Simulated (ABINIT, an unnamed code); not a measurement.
# BaTe (Fm-3m): G0W0 with ABINIT, start to end, part 2 of 3

How does a plane-wave GW calculation on BaTe (Fm-3m) run from the first input to the gap?

ABINIT 10.8.3.22 (patched build); PBE and many-body steps on it, plane waves. Known limits of the many-body steps: not at the basis limit; exchange with frozen shells missing; no spin-orbit coupling; coarse k mesh.

So far. Step 2 (Ground state): The gap is indirect, with the least direct gap 0.37 eV higher.

The database entry behind the starting cell differs from later determinations by our own check (about 0.2 % short), so it need not match the best structure at ambient conditions.

### Step 3. Bands along the symmetry lines

Level of this step: DFT, PBE, plane waves, norm-conserving pseudopotentials (ABINIT).

The cheap functional maps the bands first; the places of the edges decide which points the dearer methods must see.

run.abi reads:

```
acell 3*1.0 Angstrom
rprim 
  -0.000000000000 3.493000000000 3.493000000000
  3.493000000000 -0.000000000000 3.493000000000
  3.493000000000 3.493000000000 -0.000000000000
ntypat 2
znucl 56 52
natom 2
typat 1 2
xred 
  0.000000000000 0.000000000000 0.000000000000
  0.500000000000 0.500000000000 0.500000000000
pp_dirpath "pseudos"
pseudos "Ba.upf, Te.upf"
ecut 34
iscf -2
irdden 1
kptopt 0
nkpt 50
kpt 
  0.00000000 0.00000000 0.00000000
  0.06250000 0.00000000 0.06250000
  0.12500000 0.00000000 0.12500000
  0.18750000 0.00000000 0.18750000
  0.25000000 0.00000000 0.25000000
  0.31250000 0.00000000 0.31250000
  0.37500000 0.00000000 0.37500000
  0.43750000 0.00000000 0.43750000
  0.50000000 0.00000000 0.50000000
  0.51562500 0.03125000 0.51562500
  0.53125000 0.06250000 0.53125000
  0.54687500 0.09375000 0.54687500
  0.56250000 0.12500000 0.56250000
  0.57812500 0.15625000 0.57812500
  0.59375000 0.18750000 0.59375000
  0.60937500 0.21875000 0.60937500
  0.62500000 0.25000000 0.62500000
  0.37500000 0.37500000 0.75000000
  0.32812500 0.32812500 0.65625000
  0.28125000 0.28125000 0.56250000
  0.23437500 0.23437500 0.46875000
  0.18750000 0.18750000 0.37500000
  0.14062500 0.14062500 0.28125000
  0.09375000 0.09375000 0.18750000
  0.04687500 0.04687500 0.09375000
  0.00000000 0.00000000 0.00000000
  0.06250000 0.06250000 0.06250000
  0.12500000 0.12500000 0.12500000
  0.18750000 0.18750000 0.18750000
  0.25000000 0.25000000 0.25000000
  0.31250000 0.31250000 0.31250000
  0.37500000 0.37500000 0.37500000
  0.43750000 0.43750000 0.43750000
  0.50000000 0.50000000 0.50000000
  0.50000000 0.46875000 0.53125000
  0.50000000 0.43750000 0.56250000
  0.50000000 0.40625000 0.59375000
  0.50000000 0.37500000 0.62500000
  0.50000000 0.34375000 0.65625000
  0.50000000 0.31250000 0.68750000
  0.50000000 0.28125000 0.71875000
  0.50000000 0.25000000 0.75000000
  0.50000000 0.21875000 0.71875000
  0.50000000 0.18750000 0.68750000
  0.50000000 0.15625000 0.65625000
  0.50000000 0.12500000 0.62500000
  0.50000000 0.09375000 0.59375000
  0.50000000 0.06250000 0.56250000
  0.50000000 0.03125000 0.53125000
  0.50000000 0.00000000 0.50000000
istwfk *1
nband 20
nbdbuf 2
tolwfr 1e-08
nstep 40
prtwf 0
prtvol 0
indata_prefix "in"
outdata_prefix "out"
tmpdata_prefix "tmp"
```

The run is started by

```bash
> abinit run.abi > log
```

Numbers of over 12 decimals in the logs are rounded to 6 here.

What it wrote:

```text
.Version 10.8.3.22 of ABINIT. v10.8.2 released Aug 2026.

 Symmetries : space group Fm -3 m (#225); Bravais cF (face-center cubic)
[... echo of the input left out ...]
== DATASET  1 ==================================================================
-   mpi_nproc: 1, omp_nthreads: -1 (-1 if OMP is not activated)

--- !DatasetInfo
iteration_state: {dtset: 1, }
dimensions: {natom: 2, nkpt: 50, mband: 20, nsppol: 1, nspinor: 1, nspden: 1, mpw: 5577, }
cutoff_energies: {ecut:  34.0, pawecutdg:  -1.0, }
electrons: {nelect:   2.60000000E+01, charge:   0.00000000E+00, occopt:   1.00000000E+00, tsmear:   1.00000000E-02, }

 Real(R)+Recip(G) space primitive vectors, cartesian coordinates (Bohr,Bohr^-1):
 R(1)=  0.0000000  6.6008134  6.6008134  G(1)= -0.0757482  0.0757482  0.0757482
 R(2)=  6.6008134  0.0000000  6.6008134  G(2)=  0.0757482 -0.0757482  0.0757482
 R(3)=  6.6008134  6.6008134  0.0000000  G(3)=  0.0757482  0.0757482 -0.0757482
 Unit cell volume ucvol=  5.7520461E+02 bohr^3
 Angles (23,13,12)=  6.00000000E+01  6.00000000E+01  6.00000000E+01 degrees

 getcut: wavevector=  0.0000  0.0000  0.0000  ngfft=  50  50  50
         ecut(hartree)=     34.000   => boxcut(ratio)=   2.04139

--- Pseudopotential description ------------------------------------------------
- Ba Generated using ONCVPSP code by D. R. Hamann
- 56.00000  10.00000  171031                  znucl, zion, pspdat
12 -101130 2 -1 1958                          pspcod,pspxc,lmax,lloc,mmax
     nproj     2     2     2
  pspatm : epsatm=   26.75150155
         --- l  ekb(1:nproj) -->
             0    6.667868    0.674319
             1    5.008801    0.408242
             2    2.532546    0.415477
 pspatm: atomic psp has been read  and splines computed

- Te Generated using ONCVPSP code by D. R. Hamann
- 52.00000  16.00000  171031                  znucl, zion, pspdat
12 -101130 2 -1 1294                          pspcod,pspxc,lmax,lloc,mmax
     nproj     2     2     2
  pspatm : epsatm=   36.72599971
         --- l  ekb(1:nproj) -->
[...]
pspatm: atomic psp has been read  and splines computed

--------------------------------------------------------------------------------

================================================================================
 prteigrs : about to open file out_EIG
 Non-SCF case, kpt    1 (  0.00000  0.00000  0.00000), residuals and eigenvalues=
  3.96E-09  7.97E-09  1.48E-09  3.41E-09  4.86E-09  4.54E-09  1.46E-09  2.38E-09
  6.41E-09  4.34E-09  1.95E-09  2.41E-09  6.20E-09  3.30E-09  1.51E-09  3.07E-09
  5.67E-09  7.02E-09  3.94E-09  1.03E-08
 -1.1524E+00 -1.1524E+00 -1.1520E+00 -1.1520E+00 -1.1520E+00 -8.5830E-01
 -3.1210E-01 -3.1210E-01 -3.1210E-01 -2.1706E-01  1.3362E-01  1.3362E-01
  1.3362E-01  2.4209E-01  2.4232E-01  2.4232E-01  2.4232E-01  2.6525E-01
  2.6525E-01  3.8839E-01
 Non-SCF case, kpt    2 (  0.06250  0.00000  0.06250), residuals and eigenvalues=
[...]
2.7689E-01  3.9466E-01
 Non-SCF case, kpt    3 (  0.12500  0.00000  0.12500), residuals and eigenvalues=
[...]
8.11E-09  7.11E-09  7.81E-09  1.90E-07
[...]
3.1111E-01  4.1186E-01
[...]
Non-SCF case, kpt   49 (  0.50000  0.03125  0.53125), residuals and eigenvalues=
[...]
3.4671E-01  4.2039E-01
 Non-SCF case, kpt   50 (  0.50000  0.00000  0.50000), residuals and eigenvalues=
[...]
-3.1995E-01 -3.1525E-01 -3.1525E-01 -2.0948E-01  9.2700E-02  1.1990E-01
  1.1990E-01  1.9024E-01  2.9817E-01  3.0622E-01  3.4136E-01  3.4669E-01
  3.4669E-01  4.2030E-01

--- !ResultsGS
iteration_state: {dtset: 1, }
comment   : Summary of ground state results
lattice_vectors:
- [ -0.0000000,   6.6008134,   6.6008134, ]
- [  6.6008134,  -0.0000000,   6.6008134, ]
- [  6.6008134,   6.6008134,  -0.0000000, ]
lattice_lengths: [   9.33496,    9.33496,    9.33496, ]
lattice_angles: [ 60.000,  60.000,  60.000, ] # degrees, (23, 13, 12)
lattice_volume:   5.7520461E+02
convergence: {deltae:  0.000E+00, res2:  0.000E+00, residm:  9.937E-09, diffor:  0.000E+00, }
etotal    :  -1.33080750E+02
entropy   :   0.00000000E+00
fermie    :   1.33616166E-01
cartesian_stress_tensor: null
pressure_GPa: null
xred      :
- [  0.0000E+00,   0.0000E+00,   0.0000E+00, Ba]
- [  5.0000E-01,   5.0000E-01,   5.0000E-01, Te]
cartesian_forces: null
force_length_stats: {min: null, max: null, mean: null, }

 Integrated electronic density in atomic spheres:
 ------------------------------------------------
 Atom  Sphere_radius  Integrated_density
[...]
================================================================================

 ----iterations are completed or convergence reached----

 Mean square residual over all n,k,spin=   43.616E-10; max=  99.367E-10
 reduced coordinates (array xred) for    2 atoms
       0.000000000000      0.000000000000      0.000000000000
       0.500000000000      0.500000000000      0.500000000000

 cartesian coordinates (angstrom) at end:
[...]
length scales=  1.889726125908  1.889726125908  1.889726125908 bohr
              =  1.000000000000  1.000000000000  1.000000000000 angstroms
 prteigrs : about to open file out_EIG
 Eigenvalues (hartree) for nkpt=  50  k points:
 kpt#   1, nband= 20, wtk=  1.00000, kpt=  0.0000  0.0000  0.0000 (reduced coord)
[...]
kpt#   2, nband= 20, wtk=  1.00000, kpt=  0.0625  0.0000  0.0625 (reduced coord)
[...]
kpt#   3, nband= 20, wtk=  1.00000, kpt=  0.1250  0.0000  0.1250 (reduced coord)
[...]
kpt#  49, nband= 20, wtk=  1.00000, kpt=  0.5000  0.0313  0.5313 (reduced coord)
[...]
0.34087    0.34484    0.34671    0.42039
 kpt#  50, nband= 20, wtk=  1.00000, kpt=  0.5000  0.0000  0.5000 (reduced coord)
  -1.15238   -1.15236   -1.15201   -1.15200   -1.15200   -0.85761   -0.31995   -0.31525
  -0.31525   -0.20948    0.09270    0.11990    0.11990    0.19024    0.29817    0.30622
   0.34136    0.34669    0.34669    0.42030

== END DATASET(S) ==============================================================
================================================================================

 -outvars: echo values of variables after computation  --------
            nband          20
             nkpt          50
          spgroup         225
 [... the other variables as echoed above ...]

 Calculation completed.
```

This step gave:

```
gap                        : 1.541 eV
k of the valence top       : 0, 0, 0
k of the conduction bottom : 0.5, 0, 0.5
least direct gap           : 1.914 eV
```

The gap is 1.541 eV, as in the run before at this level.

Electronic bands along the path, in eV, zero at the top of the highest filled band:

| point | band 10 | band 11 | band 12 | band 13 | band 14 | band 15 | band 16 | band 17 |
| --- | --- | --- | --- | --- | --- | --- | --- | --- |
| Γ | -9.54 | 0.00 | 0.00 | 0.00 | 2.95 | 2.96 | 2.96 | 2.96 |
| halfway | -9.22 | -1.51 | -0.30 | -0.30 | 2.10 | 3.81 | 3.97 | 4.60 |
| X | -9.34 | -1.11 | -0.37 | -0.37 | 1.54 | 4.48 | 4.70 | 5.65 |
| halfway | -9.28 | -1.10 | -0.69 | -0.50 | 1.86 | 4.80 | 5.08 | 5.55 |
| U | -9.14 | -1.26 | -1.04 | -0.76 | 2.59 | 5.04 | 5.22 | 5.24 |
| jump to K | -9.14 | -1.26 | -1.04 | -0.76 | 2.59 | 5.04 | 5.22 | 5.24 |
| halfway | -9.08 | -1.61 | -0.91 | -0.53 | 3.37 | 3.63 | 3.94 | 4.58 |
| Γ | -9.54 | 0.00 | 0.00 | 0.00 | 2.95 | 2.96 | 2.96 | 2.96 |
| halfway | -9.16 | -1.36 | -0.66 | -0.66 | 3.14 | 3.68 | 3.68 | 4.88 |
| L | -8.80 | -2.23 | -1.12 | -1.12 | 4.20 | 4.81 | 4.95 | 4.95 |
| halfway | -8.96 | -1.81 | -1.02 | -0.99 | 3.72 | 4.00 | 5.27 | 5.52 |
| W | -9.13 | -1.27 | -0.93 | -0.93 | 3.54 | 3.54 | 4.87 | 5.19 |
| halfway | -9.23 | -1.08 | -0.87 | -0.62 | 2.17 | 4.67 | 5.05 | 5.45 |
| X | -9.34 | -1.11 | -0.37 | -0.37 | 1.54 | 4.48 | 4.70 | 5.65 |

The electronic bands as a text plot (rows in eV, shown from -8.0 to 3.6 only):

```
    3.3 |+++++             +    +++++++++++++++         ++++
    2.9 |++++                      +++++++++                +
    2.4 |    +           ++                                  +
    1.9 |     +++++    ++                                     ++
    1.4 |          ++++                                         +
    0.9 |
    0.4 |
    0.0 |*****                     ********
   -0.5 |     ************    *******    ****                ****
   -1.0 |  **      ****************        * ********************
   -1.5 |    ******       **    *           ***        ****
   -2.0 |                   ****               ** *****
   -2.5 |                                        *
   -2.9 |
   -3.4 |
   -3.9 |
   -4.4 |
   -4.9 |
   -5.3 |
   -5.8 |
   -6.3 |
   -6.8 |
   -7.3 |
   -7.8 |
         Γ           X  U|K            Γ         L        W     X
```

### Step 4. Empty states on the mesh, 2×2×2 mesh, 58 bands

The sums over transitions need many empty states on a uniform mesh; this step solves for them.

run.abi reads:

```
acell 3*1.0 Angstrom
rprim 
  -0.000000000000 3.493000000000 3.493000000000
  3.493000000000 -0.000000000000 3.493000000000
  3.493000000000 3.493000000000 -0.000000000000
ntypat 2
znucl 56 52
natom 2
typat 1 2
xred 
  0.000000000000 0.000000000000 0.000000000000
  0.500000000000 0.500000000000 0.500000000000
pp_dirpath "pseudos"
pseudos "Ba.upf, Te.upf"
ecut 34
ngkpt 2 2 2
nshiftk 1
shiftk 0 0 0
kptopt 1
chksymbreak 0
iscf -2
irdden 1
istwfk *1
nband 58
nbdbuf 4
tolwfr 1e-09
nstep 60
prtvol 0
indata_prefix "in"
outdata_prefix "out"
tmpdata_prefix "tmp"
```

The run is started by

```bash
> abinit run.abi > log
```

What it wrote:

```text
.Version 10.8.3.22 of ABINIT. v10.8.2 released Aug 2026.

 Symmetries : space group Fm -3 m (#225); Bravais cF (face-center cubic)
[... echo of the input left out ...]
== DATASET  1 ==================================================================
-   mpi_nproc: 1, omp_nthreads: -1 (-1 if OMP is not activated)

--- !DatasetInfo
iteration_state: {dtset: 1, }
dimensions: {natom: 2, nkpt: 3, mband: 58, nsppol: 1, nspinor: 1, nspden: 1, mpw: 5577, }
cutoff_energies: {ecut:  34.0, pawecutdg:  -1.0, }
electrons: {nelect:   2.60000000E+01, charge:   0.00000000E+00, occopt:   1.00000000E+00, tsmear:   1.00000000E-02, }

 Real(R)+Recip(G) space primitive vectors, cartesian coordinates (Bohr,Bohr^-1):
 R(1)=  0.0000000  6.6008134  6.6008134  G(1)= -0.0757482  0.0757482  0.0757482
 R(2)=  6.6008134  0.0000000  6.6008134  G(2)=  0.0757482 -0.0757482  0.0757482
 R(3)=  6.6008134  6.6008134  0.0000000  G(3)=  0.0757482  0.0757482 -0.0757482
 Unit cell volume ucvol=  5.7520461E+02 bohr^3
 Angles (23,13,12)=  6.00000000E+01  6.00000000E+01  6.00000000E+01 degrees

 getcut: wavevector=  0.0000  0.0000  0.0000  ngfft=  50  50  50
         ecut(hartree)=     34.000   => boxcut(ratio)=   2.04139

--- Pseudopotential description ------------------------------------------------
- Ba Generated using ONCVPSP code by D. R. Hamann
- 56.00000  10.00000  171031                  znucl, zion, pspdat
12 -101130 2 -1 1958                          pspcod,pspxc,lmax,lloc,mmax
     nproj     2     2     2
  pspatm : epsatm=   26.75150155
         --- l  ekb(1:nproj) -->
             0    6.667868    0.674319
             1    5.008801    0.408242
             2    2.532546    0.415477
 pspatm: atomic psp has been read  and splines computed

- Te Generated using ONCVPSP code by D. R. Hamann
- 52.00000  16.00000  171031                  znucl, zion, pspdat
12 -101130 2 -1 1294                          pspcod,pspxc,lmax,lloc,mmax
     nproj     2     2     2
  pspatm : epsatm=   36.72599971
         --- l  ekb(1:nproj) -->
[...]
pspatm: atomic psp has been read  and splines computed

--------------------------------------------------------------------------------

================================================================================
 prteigrs : about to open file out_EIG
 Non-SCF case, kpt    1 (  0.00000  0.00000  0.00000), residuals and eigenvalues=
  5.63E-10  7.04E-10  1.39E-10  2.29E-10  6.37E-10  4.79E-10  1.96E-10  2.63E-10
  7.86E-10  3.26E-10  1.88E-10  3.96E-10  8.08E-10  3.02E-10  1.48E-10  3.26E-10
  9.26E-10  4.75E-10  9.94E-10  6.39E-10  2.53E-10  3.57E-10  8.33E-10  3.11E-10
[...]
1.17E-09  8.99E-09
 -1.1524E+00 -1.1524E+00 -1.1520E+00 -1.1520E+00 -1.1520E+00 -8.5830E-01
 -3.1210E-01 -3.1210E-01 -3.1210E-01 -2.1706E-01  1.3362E-01  1.3362E-01
  1.3362E-01  2.4209E-01  2.4232E-01  2.4232E-01  2.4232E-01  2.6525E-01
[...]
1.0002E+00  1.0002E+00  1.0206E+00  1.0206E+00  1.0206E+00  1.1084E+00
  1.1399E+00  1.1462E+00  1.1462E+00  1.1462E+00  1.2169E+00  1.2169E+00
  1.2169E+00  1.2212E+00  1.2212E+00  1.2212E+00
 prteigrs : prtvol=0 or 1, do not print more k-points.

--- !ResultsGS
iteration_state: {dtset: 1, }
comment   : Summary of ground state results
lattice_vectors:
- [ -0.0000000,   6.6008134,   6.6008134, ]
- [  6.6008134,  -0.0000000,   6.6008134, ]
- [  6.6008134,   6.6008134,  -0.0000000, ]
lattice_lengths: [   9.33496,    9.33496,    9.33496, ]
lattice_angles: [ 60.000,  60.000,  60.000, ] # degrees, (23, 13, 12)
lattice_volume:   5.7520461E+02
convergence: {deltae:  0.000E+00, res2:  0.000E+00, residm:  9.995E-10, diffor:  0.000E+00, }
etotal    :  -1.33080750E+02
entropy   :   0.00000000E+00
fermie    :   1.33616166E-01
cartesian_stress_tensor: null
pressure_GPa: null
xred      :
- [  0.0000E+00,   0.0000E+00,   0.0000E+00, Ba]
- [  5.0000E-01,   5.0000E-01,   5.0000E-01, Te]
cartesian_forces: null
force_length_stats: {min: null, max: null, mean: null, }

 Integrated electronic density in atomic spheres:
 ------------------------------------------------
 Atom  Sphere_radius  Integrated_density
[...]
================================================================================

 ----iterations are completed or convergence reached----

 Mean square residual over all n,k,spin=   49.676E-11; max=  99.952E-11
 reduced coordinates (array xred) for    2 atoms
       0.000000000000      0.000000000000      0.000000000000
       0.500000000000      0.500000000000      0.500000000000

 cartesian coordinates (angstrom) at end:
    1      0.000000     0.000000     0.000000
    2      3.493000     3.493000     3.493000
 length scales=  1.889726125908  1.889726125908  1.889726125908 bohr
              =  1.000000000000  1.000000000000  1.000000000000 angstroms
 prteigrs : about to open file out_EIG
 Eigenvalues (hartree) for nkpt=   3  k points:
 kpt#   1, nband= 58, wtk=  0.12500, kpt=  0.0000  0.0000  0.0000 (reduced coord)
[...]
0.99575    1.00023    1.00023    1.00023    1.02058    1.02058    1.02058    1.10845
   1.13993    1.14615    1.14615    1.14615    1.21687    1.21687    1.21687    1.22117
   1.22117    1.22117
 prteigrs : prtvol=0 or 1, do not print more k-points.

== END DATASET(S) ==============================================================
================================================================================

 -outvars: echo values of variables after computation  --------
            nband          58
             nkpt           3
          spgroup         225
 [... the other variables as echoed above ...]

 Calculation completed.
```

Numbers from this step:

```
gap                                                           : 1.541 eV
k of the valence top                                          : 0, 0, 0
k of the conduction bottom                                    : 0.5, 0.5, 0
least direct gap                                              : 1.914 eV
k points computed                                             : 3
lowest point of the top converged band, above the valence top : 29.48 eV
```

On this mesh the gap is 1.541 eV.

### Step 5. Screening, 2×2×2 mesh, 54 bands, screening to 98 eV

The RPA dielectric matrix is built and inverted for each q.

This step: RPA screening on PBE, plane waves, norm-conserving pseudopotentials.

Edit run.abi of step 4 so:

```diff
@@ -20,10 +20,11 @@
 chksymbreak 0
-iscf -2
-irdden 1
 istwfk *1
-nband 58
-nbdbuf 4
-tolwfr 1e-09
-nstep 60
-prtvol 0
+occopt 1
+irdwfk 1
+optdriver 3
+nband 54
+ecuteps 3.6
+inclvkb 2
+awtr 1
+symchi 1
 indata_prefix "in"
```

The run is started by

```bash
> abinit run.abi > log
```

What it wrote:

```text
.Version 10.8.3.22 of ABINIT. v10.8.2 released Aug 2026.

 Symmetries : space group Fm -3 m (#225); Bravais cF (face-center cubic)
[... echo of the input left out ...]
== DATASET  1 ==================================================================
-   mpi_nproc: 1, omp_nthreads: -1 (-1 if OMP is not activated)

--- !DatasetInfo
iteration_state: {dtset: 1, }
dimensions: {natom: 2, nkpt: 3, mband: 54, nsppol: 1, nspinor: 1, nspden: 1, mpw: 5577, }
cutoff_energies: {ecut:  34.0, pawecutdg:  -1.0, }
electrons: {nelect:   2.60000000E+01, charge:   0.00000000E+00, occopt:   1.00000000E+00, tsmear:   1.00000000E-02, }

 SCREENING: Calculation of the susceptibility and dielectric matrices

 Based on a program developped by R.W. Godby, V. Olevano, G. Onida, and L. Reining.
 Incorporated in ABINIT by V. Olevano, G.-M. Rignanese, and M. Torrent.
.Using double precision arithmetic ; gwpc =  8

[... cell and pseudopotentials left out ...]
--------------------------------------------------------------------------------

 ==== K-mesh for the wavefunctions ====
 Number of points in the irreducible wedge :     3
[... list of points left out ...]
 Together with 48 symmetry operations and time-reversal symmetry
 yields     8 points in the full Brillouin Zone.

 ==== Q-mesh for the screening function ====
 Number of points in the irreducible wedge :     3
[... list of points left out ...]
 Together with 48 symmetry operations and time-reversal symmetry
 yields     8 points in the full Brillouin Zone.

 setmesh: FFT mesh size selected  =    32x   32x   32
          total number of points  =        32768

 vcoul_init : cutoff-mode = AUXILIARY_FUNCTION
 q-points for optical limit:   1
     1)      0.000010    0.000020    0.000030

- screening: taking advantage of time-reversal symmetry
- Maximum band index for partially occupied states nbvw = 13
- Remaining bands to be divided among processors   nbcw = 41
- Number of bands treated by each node ~41

 Number of electrons calculated from density =   26.0000; Expected =   26.0000
 average of density, n =  0.045201
 r_s =    1.7415
 omega_plasma =   20.5084 [eV]

 calculating chi0 at frequencies [eV] :
  1    0.000000E+00    0.000000E+00
  2    0.000000E+00    2.050837E+01

--------------------------------------------------------------------------------
  q-point number  1        q = ( 0.000000, 0.000000, 0.000000) [r.l.u.]
--------------------------------------------------------------------------------
[... chi0 elements left out ...]
 For q-point:  0.000010 0.000020 0.000030
  dielectric constant =  11.4393
  dielectric constant without local fields =  13.8371

  Average fulfillment of the sum rule on Im[epsilon] for q-point    1 :     50.40  [%]
[... wings left out ...]
  q-point number  2        q = ( 0.500000, 0.000000, 0.000000) [r.l.u.]
--------------------------------------------------------------------------------
[... chi0 elements left out ...]
  Average fulfillment of the sum rule on Im[epsilon] for q-point    2 :     60.04  [%]

 [... 1 further q-points ...]
```

This step gave:

| Property | Result |
| --- | --- |
| ε∞ with local fields, on this mesh, along the program's q direction | 11.44 |
| the same without local fields | 13.84 |
| plasma frequency | 20.51 eV |
| plane waves in the screening matrix | 169 |

Local fields lower ε∞ by 17 %. On a Γ-centred mesh this coarse the value itself is usually too large, while a short band sum pulls it down.

[end of part 2 of 3]

[Paths, hosts, dates, memory and timing lines, banners, echoed tables and standing remarks are left out of the program output.]

[Logs are printed without paths, hosts, clocks, repeated set-up lines and the standing remarks that a program may print on its own settings, such as how far it seeks lower states.]

[Runs of the session that timed out or met a known fault of the program may be left out.]

[Hosts, paths, dates, database ids (printed as entryN), source tags and the programs' standing remarks are cut or masked in the printed files.]

[G0W0 gaps are taken among the corrected bands and points alone; a level outside them can change the order at an edge.]

[Where the unnamed code stands beside ABINIT at settings called matched, ABINIT's density can come from a denser mesh and the files from another edition; pairs whose starting gaps differed by over 0.03 eV were left out, so agreement reads better than it is.]
